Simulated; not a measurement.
# hypothetical CrIn4: parallel and opposed starts

Aim: find out whether hypothetical CrIn4 carries moments, and which collinear order costs least.

Program: an electronic-structure code. Level of theory: PBE; plane-wave spin-polarised DFT, collinear, default PAW files, relaxation of atoms and cell. Results are calculated unless marked as measured.

## 1. The starting structure

It takes space group Im-3m (No. 229, cubic). The conventional cell has a = 6.018 Å, b = 6.018 Å, c = 6.018 Å, α = 90.00°, β = 90.00°, γ = 90.00°. Nearest to Cr lie 8 In at 2.61 Å. Nearest to In lie 2 Cr at 2.61 Å. invented: MnGa4 (Im-3m) with In for Ga, Cr for Mn. Farther neighbours are not listed.

## 2. Coarse relaxation

Cell and atoms are relaxed together, until forces and stress fall under their thresholds.

The input, input.yaml:

```yaml
crystal:
  lattice:
    - [-3.00875, 3.00875, 3.00875]
    - [3.00875, -3.00875, 3.00875]
    - [3.00875, 3.00875, -3.00875]
  atoms:
    - { symbol: Cr, position: [0.0, 0.0, 0.0], spin: 2.5 }
    - { symbol: In, position: [0.0, 0.0, 0.5] }
    - { symbol: In, position: [0.0, 0.5, 0.0] }
    - { symbol: In, position: [0.5, 0.0, 0.0] }
    - { symbol: In, position: [0.5, 0.5, 0.5] }
magnetization:
  spin_polarized: true
kpoints:
  mp_grid: { grid: [6, 6, 6] }
hamiltonian:
  xc: pbe
scf:
  occupations: { method: fermi_dirac, width: 0.15 }
  lower_state_search: "off"
relax:
  adjacent_minimum: "off"
  f_tol: 0.05
  max_steps: 40
  cell: { stress_tol: 0.5 }
```

Command:

```console
$ dft run input.yaml --threads 2 --pin off --max-ram 5120MiB --backend cpu --events-out ev --progress --plain --runs-dir out
```

Numbers of over 12 decimals in the logs are rounded to 6 here.

Log:

```text
band count auto-derived: 43 (N_el = 66.0; filled up to band 33; 42 by the electrons, moments and atoms)
Engine: dft, aarch64-unknown-linux-gnu
Pseudopotentials: kind: paw
Pseudopotential: Cr, paw, valence charge 14, recommended cutoff 420 eV (normal), Cr.paw
Pseudopotential: In, paw, valence charge 13, recommended cutoff 420 eV (normal), In.paw
Functional definition: PBE
  parameter kappa = 0.804
  parameter beta = 0.066725
  exchange = pbe_x(kappa = kappa, mu = beta*pi^2/3)
  correlation = pbe_c(beta = beta)
Crystal: 5 atoms, lattice volume = 108.948 Å³
Basis set: ecut = 420 eV, 2123 PW (Γ), exchange–correlation on 72×72×72 points (8 copies of the dense FFT grid, shifted against one another)
Bands: 43, of which v1, the nominal top of the filled ones, is band 33 counted from 1 (32 counted from 0)
Symmetry: 48 space group operations
Space group: Im-3m (ITA 229), of the structure as read, at distance tolerance 4.8e-5 Å
Magnetic group: BNS 229.140 (UNI 1642), of the structure as read, at distance tolerance 4.8e-5 Å
k-points: 16 of 216
Non-local potential: Cr, projectors of the file, l = 0: 3, l = 1: 2, l = 2: 3, l = 3: 1
Non-local potential: In, projectors of the file, l = 0: 2, l = 1: 2, l = 2: 2, l = 3: 2
PAW form: soft (Blöchl's): semilocal exchange-correlation on the pseudo side does not see the compensation charge
PAW one-centre angular grid: Cr, 590 points (default); XC on 64 Gauss nodes
PAW one-centre angular grid: In, 590 points (default); XC on 64 Gauss nodes
Initial density: superposition of atomic densities (chi_scale 0.1, normalization cell)
Starting moments: Σ|m| = 2.5 μB on 1 of 5 sites
Initial wavefunctions: pseudopotential atomic-orbital guess
Functional: x = pbe(κ = 0.804, μ = 0.219515), c = pbe(β = 0.066725)
SCF iter   1: F=—  HF=-25768.892365 eV  |F-HF|=—  |Δ(HF+E_count)|=         —  Δρ=7.49e-2 (↑7.49e-2 ↓2.91e-2)  dr2=4.44e0  dr2_m=2.16e0  M=0.576 μB ∫|m|=1.757 μB  β_m=0.30  ethr=3.10e-3  ⟨swp⟩=6.8  Hψ=5570  notcnv=0
preconditioner: auto → Kerker (q_TF=auto, 2.510 Å⁻¹)  [metal: Δε(μ)=0.043 eV  Ē_g=14.573 eV  σ=0.150 eV  W_gap=0.07  n_scr=18 (ndim 8)  ℏωp=27.1 eV  f_vac=0.000  D(μ)=2.22/eV (n_scr^D=12)]
spin=Collinear: Kerker preconditioning applied to the charge; magnetization (m = ρ↑ − ρ↓) channel mixes plain (no charge-response kernel on spin).
SCF iter   2: F=—  HF=-25768.603795 eV  |F-HF|=—  |Δ(HF+E_count)|=   2.89e-1  Δρ=4.35e-2 (↑2.66e-2 ↓4.35e-2)  dr2=3.72e0  dr2_m=9.71e-1  M=0.511 μB ∫|m|=1.794 μB  β_m=0.30  ethr=3.10e-3  ⟨swp⟩=2.2  Hψ=2698  notcnv=0  defer=19
SCF iter   3: F=—  HF=-25768.453533 eV  |F-HF|=—  |Δ(HF+E_count)|=   1.50e-1  Δρ=3.76e-2 (↑3.76e-2 ↓2.39e-2)  dr2=1.36e0  dr2_m=7.62e-1  M=0.428 μB ∫|m|=1.565 μB  β_m=0.30  ethr=3.10e-3  ⟨swp⟩=2.0  Hψ=1625  notcnv=0  defer=19
SCF iter   4: F=—  HF=-25768.144936 eV  |F-HF|=—  |Δ(HF+E_count)|=   3.09e-1  Δρ=2.19e-2 (↑1.49e-2 ↓2.19e-2)  dr2=1.22e-1  dr2_m=3.20e-1  M=0.516 μB ∫|m|=1.549 μB  β_m=0.30  ethr=2.06e-3  ⟨swp⟩=2.9  Hψ=2977  notcnv=0  defer=19
SCF iter   5: F=—  HF=-25768.149776 eV  |F-HF|=—  |Δ(HF+E_count)|=   4.84e-3  Δρ=2.04e-2 (↑2.04e-2 ↓1.34e-2)  dr2=7.73e-2  dr2_m=2.81e-1  M=0.428 μB ∫|m|=1.396 μB  β_m=0.30  ethr=1.84e-4  ⟨swp⟩=2.0  Hψ=2672  notcnv=0  defer=19
SCF iter   6: F=—  HF=-25768.169106 eV  |F-HF|=—  |Δ(HF+E_count)|=   1.93e-2  Δρ=1.43e-2 (↑1.27e-2 ↓1.43e-2)  dr2=7.29e-3  dr2_m=1.80e-1  M=0.395 μB ∫|m|=1.320 μB  β_m=0.30  ethr=1.17e-4  ⟨swp⟩=2.0  Hψ=2062  notcnv=0  defer=19
SCF iter   7: F=—  HF=-25768.191882 eV  |F-HF|=—  |Δ(HF+E_count)|=   2.28e-2  Δρ=1.41e-2 (↑1.41e-2 ↓1.00e-2)  dr2=2.29e-2  dr2_m=1.45e-1  M=0.345 μB ∫|m|=1.214 μB  β_m=0.30  ethr=1.10e-5  ⟨swp⟩=1.8  Hψ=1936  notcnv=0  defer=19
[...]
SCF 1 converged in 21 iterations: F = -25768.278363 eV  dr2 = 9.06e-9
[...]
relax step   1: F+E_penalty+E_count = -25768.27836301 eV  Δ(F+E_penalty+E_count) = +0.000e0 eV  max|allowed force component| = 1.977e-29 eV/Å  Δτ_max = 0.0000 Å  P = +9.643 GPa  Ω = 108.948 Å³  (21 SCF iters, dr2 threshold 1.00e-7 eV, accepted)
[...]
relax step   2: F+E_penalty+E_count = -25768.60393247 eV  Δ(F+E_penalty+E_count) = -3.256e-1 eV  max|allowed force component| = 1.590e-29 eV/Å  Δτ_max = 0.0000 Å  P = -1.793 GPa  Ω = 125.671 Å³  energy of the carried Pulay correction = -5.364e-3 eV  (13 SCF iters, dr2 threshold 5.00e-7 eV, accepted)
[...]
relax step   4: F+E_penalty+E_count = -25768.62934635 eV  Δ(F+E_penalty+E_count) = -4.241e-3 eV  max|allowed force component| = 1.830e-29 eV/Å  Δτ_max = 0.0000 Å  P = -0.367 GPa  Ω = 122.718 Å³  stress off target by 3.67e-1 GPa  SCF on the basis re-selected at this cell (its energy is not comparable with the rows above)  (7 SCF iters)
basis re-selected at this cell: Δ(F+E_penalty+E_count) = -4.241e-3 eV, ΔP = +0.008 GPa vs the last step (what re-selecting the basis moved, of the pressure what is left beyond the Pulay correction that the steps carried, after the strain that the cell walked since its last selection, with what the two solves' SCF thresholds leave and, on support functions, any second-order correction that the steps lacked; it is no measure of the basis error at this ecutwfc). The dense FFT grid was sized anew with the basis: this SCF ran on 40×40×40 points, the steps before it on 36×36×36, so part of this shift can come from that change (see relax.cell in the input reference). [rest of the remark cut]
SCF converged after 7 iterations
Magnetization: 0.0000 μB (33.0000 up, 33.0000 down)
Absolute magnetization: 0.0000 μB (∫|ρ↑−ρ↓|, with the PAW one-centre terms)
Spin contamination: 0.0000 ħ² per cell (⟨S²⟩ above its minimum at these occupations)
Per-site moments (μB) at R_I (Å): [(1.674834104356273e-5, 1.118332), (-8.347292403613359e-7, 1.118332), (-8.347292403074793e-7, 1.118332), (-8.347292403819536e-7, 1.118332), (-8.347292401666437e-7, 1.118332)]
Free energy (F): -25768.629346 eV
Harris-Foulkes:  -25768.629346 eV  (|F-HF|=5.75e-10)
Internal energy: -25768.519972 eV  (E = F + TS)
E sigma→0 (E₀):  -25768.574659 eV
Entropy (-TS):   -0.109374 eV (-21.875 meV/atom)
Fermi energy:    10.054615 eV
--- Per-component energies (eV) ---
  E_band       = -359.374644
  E_kinetic    = 1312.850693
  E_local      = -6628.178247  (includes V_loc(G=0)·N_el)
  E_nonlocal   = 1544.755044
  E_hartree    = 2716.762801
  E_xc         = -1002.088445
  E_vxc        = -576.617795  (∫ρ·V_xc dr)
  E_paw        = -17809.830400  (= ΣΔE_a)
  E_vpaw       = -1445.712008  (= ΣTr[D̂ρ^β])
  E_aug_tail   = 0.000464  (compensation charges beyond the density's cutoff)
  E_ewald      = -5902.791883
  E_smearing   = -0.109374  (= −TS)
  E_closure    = -0.000000  (closes the sum)
  Σ components = -25768.629346   (vs F -25768.629346, Δ=0.00e0)
--- Forces (eV/Å), atoms counted from 1 ---
  atom   1  Cr    -0.00000000     0.00000000    -0.00000000
  atom   2  In     0.00000000     0.00000000    -0.00000000
  atom   3  In     0.00000000    -0.00000000     0.00000000
  atom   4  In     0.00000000    -0.00000000    -0.00000000
  atom   5  In     0.00000000    -0.00000000     0.00000000
  max |Σ_I F_I| component: 6.52e-29 eV/Å
--- Stress (GPa, compression-positive) ---
       -0.366755      -0.000000       0.000000
        0.000000      -0.366755      -0.000000
       -0.000000       0.000000      -0.366755
  P = ⅓ Tr σ = -0.3668 GPa (-3.668 kbar)
--- Relaxed structure (3 steps of the walk, 3 accepted, 1 SCFs on fresh bases) ---
  F+E_penalty+E_count = -25768.62934635 eV   max|allowed force component| = 1.830e-29 eV/Å   (the final SCF, on the basis selected at the relaxed cell)
  cell:  # Å, volume = 122.7181 Å³
    - [-3.130518, 3.130518, 3.130518]
    - [3.130518, -3.130518, 3.130518]
    - [3.130518, 3.130518, -3.130518]
  atoms:
    - { symbol: Cr, position: [0, 0, 0] }
    - { symbol: In, position: [0.0, 0.0, 0.5] }
    - { symbol: In, position: [0.0, 0.5, 0.0] }
    - { symbol: In, position: [0.5, 0.0, 0.0] }
    - { symbol: In, position: [0.5, 0.5, 0.5] }
```

The job ended after 28 s (2 threads of Arm Neoverse V1, shared host; peak memory 0.49 GiB; 53 s of CPU time).

Step by step:

```csv
step,energy less that of the first step (eV),largest force component (eV/Å),pressure (GPa),volume (Å³)
1,0.0000,0.0000,9.64,108.95
2,-0.3256,0.0000,-1.79,125.67
3,-0.3467,0.0000,-0.37,122.72
4*,-0.3510,0.0000,-0.37,122.72
```

Relaxation steps marked * repeat the geometry before them on a plane-wave basis chosen anew for their cell, so energy and pressure can jump there.

Forces are held to the 48 operations that the run works with; a distortion that breaks them can't arise in this run.

```csv
"conventional cell, symmetrised",before,after,change
a (Å),6.018,6.261,+4.0 %
b (Å),6.018,6.261,+4.0 %
c (Å),6.018,6.261,+4.0 %
volume (Å³/atom),21.79,24.54,+12.6 %
```

The relaxation ends with a pressure of -0.37 GPa.

## 3. Relaxing the structure

This relaxation starts from the cell in which the run before ended, with a plane-wave basis chosen for that cell.

input.yaml, the sections that differ from step 2:

```yaml
crystal:
  lattice:
    - [-3.130518, 3.130518, 3.130518]
    - [3.130518, -3.130518, 3.130518]
    - [3.130518, 3.130518, -3.130518]
  atoms:
    - { symbol: Cr, position: [0.0, 0.0, 0.0], spin: 2.5 }
    - { symbol: In, position: [0.0, 0.0, 0.5] }
    - { symbol: In, position: [0.0, 0.5, 0.0] }
    - { symbol: In, position: [0.5, 0.0, 0.0] }
    - { symbol: In, position: [0.5, 0.5, 0.5] }
kpoints:
  mp_grid: { grid: [8, 8, 8] }
relax:
  adjacent_minimum: "off"
  f_tol: 0.01
  max_steps: 60
  cell: {}
# magnetization, hamiltonian, scf: as in step 2
```

Log:

```text
[...]
Crystal: 5 atoms, lattice volume = 122.718 Å³
Basis set: ecut = 420 eV, 2347 PW (Γ), exchange–correlation on 80×80×80 points (8 copies of the dense FFT grid, shifted against one another)
Bands: 43, of which v1, the nominal top of the filled ones, is band 33 counted from 1 (32 counted from 0)
Symmetry: 48 space group operations
[...]
k-points: 29 of 512
[...]
Starting moments: Σ|m| = 2.5 μB on 1 of 5 sites
[...]
SCF iter   1: F=—  HF=-25769.420044 eV  |F-HF|=—  |Δ(HF+E_count)|=         —  Δρ=7.63e-2 (↑7.63e-2 ↓2.03e-2)  dr2=6.84e0  dr2_m=1.94e0  M=0.682 μB ∫|m|=1.887 μB  β_m=0.30  ethr=3.10e-3  ⟨swp⟩=7.1  Hψ=9878  notcnv=0
[...]
SCF iter  24: F=-25768.627048 eV  HF=-25768.627048 eV  |F-HF|=6.33e-10  |Δ(HF+E_count)|=  1.31e-10  Δρ=5.95e-7 (↑4.04e-7 ↓5.95e-7)  dr2=1.57e-9  dr2_m=3.36e-11  M=0.000 μB ∫|m|=0.000 μB  ethr=4.77e-11  ⟨swp⟩=1.9  Hψ=6550  notcnv=0
[...]
SCF 1 converged in 24 iterations: F = -25768.627048 eV  dr2 = 1.57e-9
[...]
relax step   1: F+E_penalty+E_count = -25768.62704795 eV  Δ(F+E_penalty+E_count) = +0.000e0 eV  max|allowed force component| = 7.952e-29 eV/Å  Δτ_max = 0.0000 Å  P = -0.363 GPa  Ω = 122.718 Å³  (24 SCF iters, dr2 threshold 1.00e-7 eV, accepted)
[...]
relax step   2: F+E_penalty+E_count = -25768.62782921 eV  Δ(F+E_penalty+E_count) = -7.813e-4 eV  max|allowed force component| = 7.447e-29 eV/Å  Δτ_max = 0.0000 Å  P = +0.239 GPa  Ω = 121.570 Å³  energy of the carried Pulay correction = +3.170e-4 eV  (11 SCF iters, dr2 threshold 3.29e-7 eV, accepted)
[...]
relax step   4: F+E_penalty+E_count = -25768.62784808 eV  Δ(F+E_penalty+E_count) = +1.882e-4 eV  max|allowed force component| = 8.793e-29 eV/Å  Δτ_max = 0.0000 Å  P = -0.002 GPa  Ω = 122.023 Å³  stress off target by 2.39e-3 GPa  SCF on the basis re-selected at this cell (its energy is not comparable with the rows above)  (9 SCF iters)
basis re-selected at this cell: Δ(F+E_penalty+E_count) = +1.882e-4 eV, ΔP = +0.000 GPa vs the last step (what re-selecting the basis moved, of the pressure what is left beyond the Pulay correction that the steps carried, after the strain that the cell walked since its last selection, with what the two solves' SCF thresholds leave and, on support functions, any second-order correction that the steps lacked; it is no m [...]
SCF converged after 9 iterations
Magnetization: -0.0000 μB (33.0000 up, 33.0000 down)
Absolute magnetization: 0.0000 μB (∫|ρ↑−ρ↓|, with the PAW one-centre terms)
[...]
Per-site moments (μB) at R_I (Å): [(-4.293662807996095e-6, 1.116218), (2.1512267564375994e-7, 1.116218), (2.1512267545929345e-7, 1.116218), (2.1512267561824977e-7, 1.116218), (2.1512267549067668e-7, 1.116218)]
Free energy (F): -25768.627848 eV
[...]
Internal energy: -25768.515307 eV  (E = F + TS)
E sigma→0 (E₀):  -25768.571577 eV
Entropy (-TS):   -0.112541 eV (-22.508 meV/atom)
Fermi energy:    10.114042 eV
[...]
--- Stress (GPa, compression-positive) ---
       -0.002393       0.000000      -0.000000
        0.000000      -0.002393       0.000000
        0.000000      -0.000000      -0.002393
  P = ⅓ Tr σ = -0.0024 GPa (-0.024 kbar)
--- Relaxed structure (3 steps of the walk, 3 accepted, 1 SCFs on fresh bases) ---
[...]
cell:  # Å, volume = 122.0233 Å³
    - [-3.124599, 3.124599, 3.124599]
    - [3.124599, -3.124599, 3.124599]
    - [3.124599, 3.124599, -3.124599]
  atoms:
    - { symbol: Cr, position: [0, 0, 0] }
    - { symbol: In, position: [0.0, 0.0, 0.500000] }
    - { symbol: In, position: [0.0, 0.500000, 0.0] }
    - { symbol: In, position: [0.500000, 0.0, 0.0] }
    - { symbol: In, position: [0.500000, 0.500000, 0.500000] }
```

It took 56 s on 2 threads; peak memory 0.57 GiB.

Relaxation path:

```csv
step,energy less that of the first step (eV),largest force component (eV/Å),pressure (GPa),volume (Å³)
1,0.0000,0.0000,-0.36,122.72
2,-0.0008,0.0000,0.24,121.57
3,-0.0010,0.0000,0.00,122.02
4*,-0.0008,0.0000,0.00,122.02
```

Relaxation steps marked * repeat the geometry before them on a plane-wave basis chosen anew for their cell, so energy and pressure can jump there.

Forces are held to the 48 operations that the run works with; a distortion that breaks them can't arise in this run.

```csv
"conventional cell, symmetrised",before,after,change
a (Å),6.261,6.249,-0.2 %
b (Å),6.261,6.249,-0.2 %
c (Å),6.261,6.249,-0.2 %
volume (Å³/atom),24.54,24.40,-0.6 %
```

## 4. Start 1: ferro +

The first start has every moment pointing the same way.

input.yaml, the sections that differ from step 3:

```yaml
crystal:
  lattice:
    - [-3.12459905, 3.12459905, 3.12459905]
    - [3.12459905, -3.12459905, 3.12459905]
    - [3.12459905, 3.12459905, -3.12459905]
  atoms:
    - { symbol: Cr, position: [0.0, 0.0, 0.0], spin: 2.5 }
    - { symbol: In, position: [0.0, 0.0, 0.5] }
    - { symbol: In, position: [0.0, 0.5, 0.0] }
    - { symbol: In, position: [0.5, 0.0, 0.0] }
    - { symbol: In, position: [0.5, 0.5, 0.5] }
checkpoint:
  write: ground.run
  compress: false
  write_wavefunctions: false
  write_every: 100000
# magnetization, kpoints, hamiltonian, scf: as in step 3
# relax: removed
```

Log:

```text
[...]
Crystal: 5 atoms, lattice volume = 122.023 Å³
Basis set: ecut = 420 eV, 2347 PW (Γ)
Bands: 43, of which v1, the nominal top of the filled ones, is band 33 counted from 1 (32 counted from 0)
Symmetry: 48 space group operations
[...]
k-points: 29 of 512
[...]
Starting moments: Σ|m| = 2.5 μB on 1 of 5 sites
[...]
SCF iter   1: F=—  HF=-25769.410807 eV  |F-HF|=—  |Δ(HF+E_count)|=         —  Δρ=7.64e-2 (↑7.64e-2 ↓2.06e-2)  dr2=6.71e0  dr2_m=1.96e0  M=0.675 μB ∫|m|=1.879 μB  β_m=0.30  ethr=3.10e-3  ⟨swp⟩=7.1  Hψ=9925  notcnv=0
[...]
SCF iter  24: F=-25768.627855 eV  HF=-25768.627855 eV  |F-HF|=1.57e-9  |Δ(HF+E_count)|=   3.21e-9  Δρ=7.50e-7 (↑7.50e-7 ↓4.94e-7)  dr2=2.45e-9  dr2_m=3.77e-11  M=0.000 μB ∫|m|=0.000 μB  ethr=2.66e-11  ⟨swp⟩=1.0  Hψ=6408  notcnv=0
[...]
SCF 1 converged in 24 iterations: F = -25768.627855 eV  dr2 = 2.45e-9
[...]
SCF converged after 24 iterations
Magnetization: 0.0000 μB (33.0000 up, 33.0000 down)
Absolute magnetization: 0.0000 μB (∫|ρ↑−ρ↓|, with the PAW one-centre terms)
[...]
Per-site moments (μB) at R_I (Å): [(1.1534109663199823e-5, 1.116218), (-6.757414476830746e-7, 1.116218), (-6.757414477514812e-7, 1.116218), (-6.757414475648087e-7, 1.116218), (-6.757414480167688e-7, 1.116218)]
Free energy (F): -25768.627855 eV
[...]
Internal energy: -25768.515314 eV  (E = F + TS)
E sigma→0 (E₀):  -25768.571585 eV
Entropy (-TS):   -0.112541 eV (-22.508 meV/atom)
Fermi energy:    10.114054 eV
[...]
```

It took 22 s on 2 threads; peak memory 0.53 GiB; 41 s of CPU time.

In the SCF lines HF is the Harris–Foulkes energy and dr2 the Hartree energy of the density residual, in eV; the loop may stop once dr2 is under the threshold and the program's other checks hold. Hψ counts applications of the Hamiltonian.

The site moment vanishes on all atoms.

The run ends non-magnetic by the rule used here (no moment over 0.15 μB; the largest is 0.000).

[end of part 1 of 2]

[Logs and program files are shortened in this print: banners, set-up blocks, solver, clock and traceback lines can be left out without a mark of their own.]

[Logs are printed without paths, hosts, clocks, repeated set-up lines and the standing remarks that a program may print on its own settings, such as how far it seeks lower states.]

[Hosts, paths, dates, database ids (printed as entryN), source tags and the programs' standing remarks are cut or masked in the printed files.]

[Where a cell is said to come from a database of computed structures, the database is the Materials Project.]
